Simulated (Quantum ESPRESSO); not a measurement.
# CsFe2As2: parallel and opposed starts

Wanted: the moments of CsFe2As2 and the energy of each order that was tried.

Main program and level: Quantum ESPRESSO 7.5; PBE; plane waves with GBRV 1.5 PBE potentials, no spin-orbit coupling.

### 1. Set-up

It takes space group I4/mmm (No. 139, tetragonal). Conventional cell: a = 3.672 Å, b = 3.672 Å, c = 16.013 Å, α = 90.00°, β = 90.00°, γ = 90.00°. Nearest to Cs lie 8 As at 3.60 Å and 4 Cs at 3.67 Å. Fe has 4 As at 2.38 Å and 4 Fe at 2.60 Å nearest. Nearest to As lie 4 Fe at 2.38 Å and 4 Cs at 3.60 Å. Farther neighbours are not listed.

The cell comes from Materials Project 2023-11-01, a database of computed structures, and need not be the stable phase.

### 2. Start 1: ferro ++

The signs are those of the starting moments on the seeded atoms, the atoms that are given a moment.

Input file pw.in:

```
&CONTROL
  calculation = 'scf'
  prefix = 'pwscf'
  outdir = './tmp'
  pseudo_dir = './pseudo'
  disk_io = 'nowf'
/
&SYSTEM
  ibrav = 0
  nat = 5
  ntyp = 3
  ecutwfc = 40
  ecutrho = 280
  nbnd = 38
  occupations = 'smearing'
  smearing = 'fd'
  degauss = 0.00734986
  nspin = 2
  starting_magnetization(1) = 0
  starting_magnetization(2) = 0.175
  starting_magnetization(3) = 0
/
&ELECTRONS
  conv_thr = 1d-08
  electron_maxstep = 150
  mixing_beta = 0.3
/
ATOMIC_SPECIES
Cs    132.9055 cs_pbe_v1.uspp.F.UPF
Fe     55.8450 fe_pbe_v1.5.uspp.F.UPF
As     74.9216 as_pbe_v1.uspp.F.UPF
CELL_PARAMETERS angstrom
  -1.8358357573    1.8358357573    8.0064421533
   1.8358357573   -1.8358357573    8.0064421533
   1.8358357573    1.8358357573   -8.0064421533
ATOMIC_POSITIONS crystal
Cs      0.0000000000    0.0000000000    0.0000000000
Fe      0.7500000000    0.2500000000    0.5000000000
Fe      0.2500000000    0.7500000000    0.5000000000
As      0.6556321200    0.6556321200    0.0000000000
As      0.3443678800    0.3443678800    0.0000000000
K_POINTS automatic
10 10 10 0 0 0
```

The run is started by

```bash
OMP_NUM_THREADS=1 mpirun -n 4 pw.x -nk 4 -in pw.in > pw.out
```

Output:

```text
Program PWSCF v.7.5 starts

     Message from routine setup:
     using ibrav=0 with symmetry is DISCOURAGED, use correct ibrav instead

     K-points division:     npool     =       4
     Subspace diagonalization in iterative solution of the eigenvalue problem:

     G-vector sticks info
     --------------------
     sticks:   dense  smooth     PW     G-vecs:    dense   smooth      PW
     Sum        3319    1879    683                57761    24777    5457

     Using Slab Decomposition

     bravais-lattice index     =            0
     lattice parameter (alat)  =      15.9056  a.u.
     unit-cell volume          =     728.3897 (a.u.)^3
     number of atoms/cell      =            5
     number of atomic types    =            3
     number of electrons       =        51.00
     number of Kohn-Sham states=           38
     kinetic-energy cutoff     =      40.0000  Ry
     charge density cutoff     =     280.0000  Ry
     scf convergence threshold =      1.0E-08
     mixing beta               =       0.3000
     number of iterations used =            8  plain     mixing
     Exchange-correlation= SLA  PW   PBE  PBE
                           (   1   4   3   4   0   0   0)

     celldm(1)=  15.905579  celldm(2)=   0.000000  celldm(3)=   0.000000
     celldm(4)=   0.000000  celldm(5)=   0.000000  celldm(6)=   0.000000

     crystal axes: (cart. coord. in units of alat)
               a(1) = (  -0.218114   0.218114   0.951237 )
               a(2) = (   0.218114  -0.218114   0.951237 )
               a(3) = (   0.218114   0.218114  -0.951237 )

     reciprocal axes: (cart. coord. in units 2 pi/alat)
               b(1) = ( -0.000000  2.292381  0.525631 )
               b(2) = (  2.292381 -0.000000  0.525631 )
               b(3) = (  2.292381  2.292381  0.000000 )

     PseudoPot. # 1 for Cs read from file:
     cs_pbe_v1.uspp.F.UPF
     Pseudo is Ultrasoft + core correction, Zval =  9.0
     Generated by new atomic code, or converted to UPF format
     Using radial grid of  905 points,  6 beta functions with:
                l(1) =   0
                l(2) =   0
                l(3) =   1
                l(4) =   1
                l(5) =   2
                l(6) =   2
     Q(r) pseudized with  6 coefficients,  rinner =    1.500   1.500   1.500
                                                       1.500   1.500

     PseudoPot. # 2 for Fe read from file:
     fe_pbe_v1.5.uspp.F.UPF
     Pseudo is Ultrasoft + core correction, Zval = 16.0
     Generated by new atomic code, or converted to UPF format
     Using radial grid of  861 points,  6 beta functions with:
                l(1) =   0
                l(2) =   0
                l(3) =   1
                l(4) =   1
                l(5) =   2
                l(6) =   2
     Q(r) pseudized with  8 coefficients,  rinner =    1.000   1.000   1.000
                                                       1.000   1.000

     PseudoPot. # 3 for As read from file:
     as_pbe_v1.uspp.F.UPF
     Pseudo is Ultrasoft + core correction, Zval =  5.0
     Generated by new atomic code, or converted to UPF format
     Using radial grid of  875 points,  6 beta functions with:
                l(1) =   0
                l(2) =   0
                l(3) =   1
                l(4) =   1
                l(5) =   2
                l(6) =   2
     Q(r) pseudized with  8 coefficients,  rinner =    1.300   1.300   1.300
                                                       1.300   1.300

     atomic species   valence    mass     pseudopotential
     Cs                9.00   132.90550     Cs( 1.00)
     Fe               16.00    55.84500     Fe( 1.00)
     As                5.00    74.92160     As( 1.00)

     Starting magnetic structure
     atomic species   magnetization
     Cs              0.000
     Fe              0.175
     As              0.000

     16 Sym. Ops., with inversion, found

   Cartesian axes

     site n.     atom                  positions (alat units)
         1        Cs     tau(   1) = (   0.0000000   0.0000000   0.0000000  )
         2        Fe     tau(   2) = (  -0.0000000   0.2181138   0.4756187  )
         3        Fe     tau(   3) = (   0.2181138  -0.0000000   0.4756187  )
         4        As     tau(   4) = (  -0.0000000  -0.0000000   1.2473237  )
         5        As     tau(   5) = (  -0.0000000  -0.0000000   0.6551513  )

     number of k points=   102  Fermi-Dirac smearing, width (Ry)=  0.0073

     Number of k-points >= 100: set verbosity='high' to print them.

     Dense  grid:    57761 G-vectors     FFT dimensions: (  90,  90,  90)

     Smooth grid:    24777 G-vectors     FFT dimensions: (  72,  72,  72)

     Check: negative core charge=   -0.000014
     Generating pointlists ...
     new r_m :   0.1764 (alat units)  2.8053 (a.u.) for type    1
     new r_m :   0.1165 (alat units)  1.8535 (a.u.) for type    2
     new r_m :   0.1165 (alat units)  1.8535 (a.u.) for type    3

     Initial potential from superposition of free atoms

     starting charge      48.9601, renormalised to      51.0000
     Starting wfcs are   47 randomized atomic wfcs

     Self-consistent Calculation

     iteration #  1     ecut=    40.00 Ry     beta= 0.30
     Davidson diagonalization with overlap
     ethr =  1.00E-02,  avg # of iterations =  3.9

     total energy              =    -643.95621380 Ry
     estimated scf accuracy    <       2.26745816 Ry

     total magnetization       =     2.79 Bohr mag/cell
     absolute magnetization    =     3.58 Bohr mag/cell

     iteration #  2     ecut=    40.00 Ry     beta= 0.30
     Davidson diagonalization with overlap
     ethr =  4.45E-03,  avg # of iterations =  3.0

     total energy              =    -643.97671439 Ry
     estimated scf accuracy    <       2.85887640 Ry

     total magnetization       =     4.08 Bohr mag/cell
     absolute magnetization    =     4.52 Bohr mag/cell

     iteration #  3     ecut=    40.00 Ry     beta= 0.30
     Davidson diagonalization with overlap
     ethr =  4.45E-03,  avg # of iterations =  1.8

     total energy              =    -644.31407108 Ry
     estimated scf accuracy    <       0.77701640 Ry

     total magnetization       =     2.36 Bohr mag/cell
     absolute magnetization    =     3.55 Bohr mag/cell

     [... further iterations left out ...]

     iteration # 12     ecut=    40.00 Ry     beta= 0.30
     Davidson diagonalization with overlap
     ethr =  1.12E-08,  avg # of iterations =  6.5

     total energy              =    -644.39575426 Ry
     estimated scf accuracy    <       0.00000104 Ry

     total magnetization       =     2.09 Bohr mag/cell
     absolute magnetization    =     2.87 Bohr mag/cell

     iteration # 13     ecut=    40.00 Ry     beta= 0.30
     Davidson diagonalization with overlap
     ethr =  2.03E-09,  avg # of iterations =  3.8

     total energy              =    -644.39575556 Ry
     estimated scf accuracy    <       0.00000019 Ry

     total magnetization       =     2.09 Bohr mag/cell
     absolute magnetization    =     2.86 Bohr mag/cell

     iteration # 14     ecut=    40.00 Ry     beta= 0.30
     Davidson diagonalization with overlap
     ethr =  3.82E-10,  avg # of iterations =  3.6

     total energy              =    -644.39575569 Ry
     estimated scf accuracy    <       0.00000004 Ry

     total magnetization       =     2.09 Bohr mag/cell
     absolute magnetization    =     2.86 Bohr mag/cell

     iteration # 15     ecut=    40.00 Ry     beta= 0.30
     Davidson diagonalization with overlap
     ethr =  8.33E-11,  avg # of iterations =  4.0

     Magnetic moment per site  (integrated on atomic sphere of radius R)
     atom   1 (R=0.176)  charge=  7.5496  magn= -0.0141
     atom   2 (R=0.117)  charge= 14.2376  magn=  1.2018
     atom   3 (R=0.117)  charge= 14.2376  magn=  1.2018
     atom   4 (R=0.117)  charge=  2.5476  magn= -0.0850
     atom   5 (R=0.117)  charge=  2.5476  magn= -0.0850

     End of self-consistent calculation

     Number of k-points >= 100: set verbosity='high' to print the bands.

     the Fermi energy is     9.8452 ev

!    total energy              =    -644.39575575 Ry
     estimated scf accuracy    <          6.4E-09 Ry
     smearing contrib. (-TS)   =      -0.00891263 Ry
     internal energy E=F+TS    =    -644.38684312 Ry

     The total energy is F=E-TS. E is the sum of the following terms:
     one-electron contribution =    -606.44836243 Ry
     hartree contribution      =     322.96135996 Ry
     xc contribution           =    -151.89681160 Ry
     ewald contribution        =    -209.00302905 Ry

     total magnetization       =     2.09 Bohr mag/cell
     absolute magnetization    =     2.86 Bohr mag/cell

     convergence has been achieved in  15 iterations

=------------------------------------------------------------------------------=
   JOB DONE.
=------------------------------------------------------------------------------=
```

It took 6.1 min on 4 MPI ranks of Intel Xeon 6975P-C (Granite Rapids), shared host; peak memory 1.2 GiB; 24 min of CPU time.

Spin moment in the atom's sphere by atom:

```tsv
atom	spin moment in the atom's sphere (μB)
Cs1	-0.01
Fe2	1.20
Fe3	1.20
As4	-0.09
As5	-0.09
```

Numbers from this step:

| Item | Value |
| --- | --- |
| smearing term TS | 0.1213 eV |
| magnetization | 2.089 μB |
| absolute magnetization | 2.862 μB |
| final state | ferromagnetic |

Spin density in the ac plane of the conventional cell at fractional y = 0.000, with atoms of Cs and Fe and As within 0.2 Å of it.

Ten even steps from '0' (-0.1 e/Å³) to '9' (1.5 e/Å³), each cell a mean:
```
00000000000000
00000000000000
00000000000000
00000000000000
00000000000000
00001599831000
00001365520000
00000000000000
00000000000000
00000000000000
00000000000000
00000000000000
00000000000000
00000000000000
00000000000000
00000000000000
00000000000000
00001599831000
00001355520000
00000000000000
00000000000000
00000000000000
00000000000000
00000000000000
```
Columns run along a (3.7 Å), rows up along c (16.0 Å), edges of the conventional cell, whose origin can differ from the input's. Atoms in or near the plane, at fractional coordinates: Cs at (0.00, 0.00), Fe at (0.50, 0.75), Fe at (0.50, 0.25), As at (0.00, 0.66), As at (0.00, 0.34).

Valence density in the ac plane of the conventional cell at fractional y = 0.000, with atoms of Cs and Fe and As within 0.2 Å of it. It is the smooth field of the valence electrons, not physical close to the nuclei.

Ten steps, logarithmic in the rise over the least value, from '_' (0 e/Å³) to '@' (18 e/Å³), each cell a mean:
```
----==--::..______..--==----
--::::..____________....::--
____________________________
____________________________
________..::------::..______
......::==##@@@@@@**--......
::::::::--**%%@@%%++--::::::
--::::::::::::::::::::--::::
==::::::::..____....::::::--
::::::....__________....::::
____________________________
____________________________
____________________________
......__________________....
::::::::..__________..::::::
==::::::::..........::::..--
::::::::::::------::::::::::
::::::::==##@@@@@@**--::::::
____....--**%%@@%%++::....__
________....::::::....______
____________________________
____________________________
------::..__________..::----
--------::..______..--==----
```
Columns run along a (3.7 Å), rows up along c (16.0 Å), edges of the conventional cell, whose origin can differ from the input's. Atoms in or near the plane, at fractional coordinates: Cs at (0.00, 0.00), Fe at (0.50, 0.75), Fe at (0.50, 0.25), As at (0.00, 0.66), As at (0.00, 0.34).

(Part 1 of 2 ends here.)

[Logs and program files are shortened in this print: banners, set-up blocks, solver, clock and traceback lines can be left out without a mark of their own.]

[Logs are printed without paths, hosts, clocks, repeated set-up lines and the standing remarks that a program may print on its own settings, such as how far it seeks lower states.]

[Hosts, paths, dates, database ids (printed as entryN), source tags and the programs' standing remarks are cut or masked in the printed files.]

[Where a cell is said to come from a database of computed structures, the database is the Materials Project.]
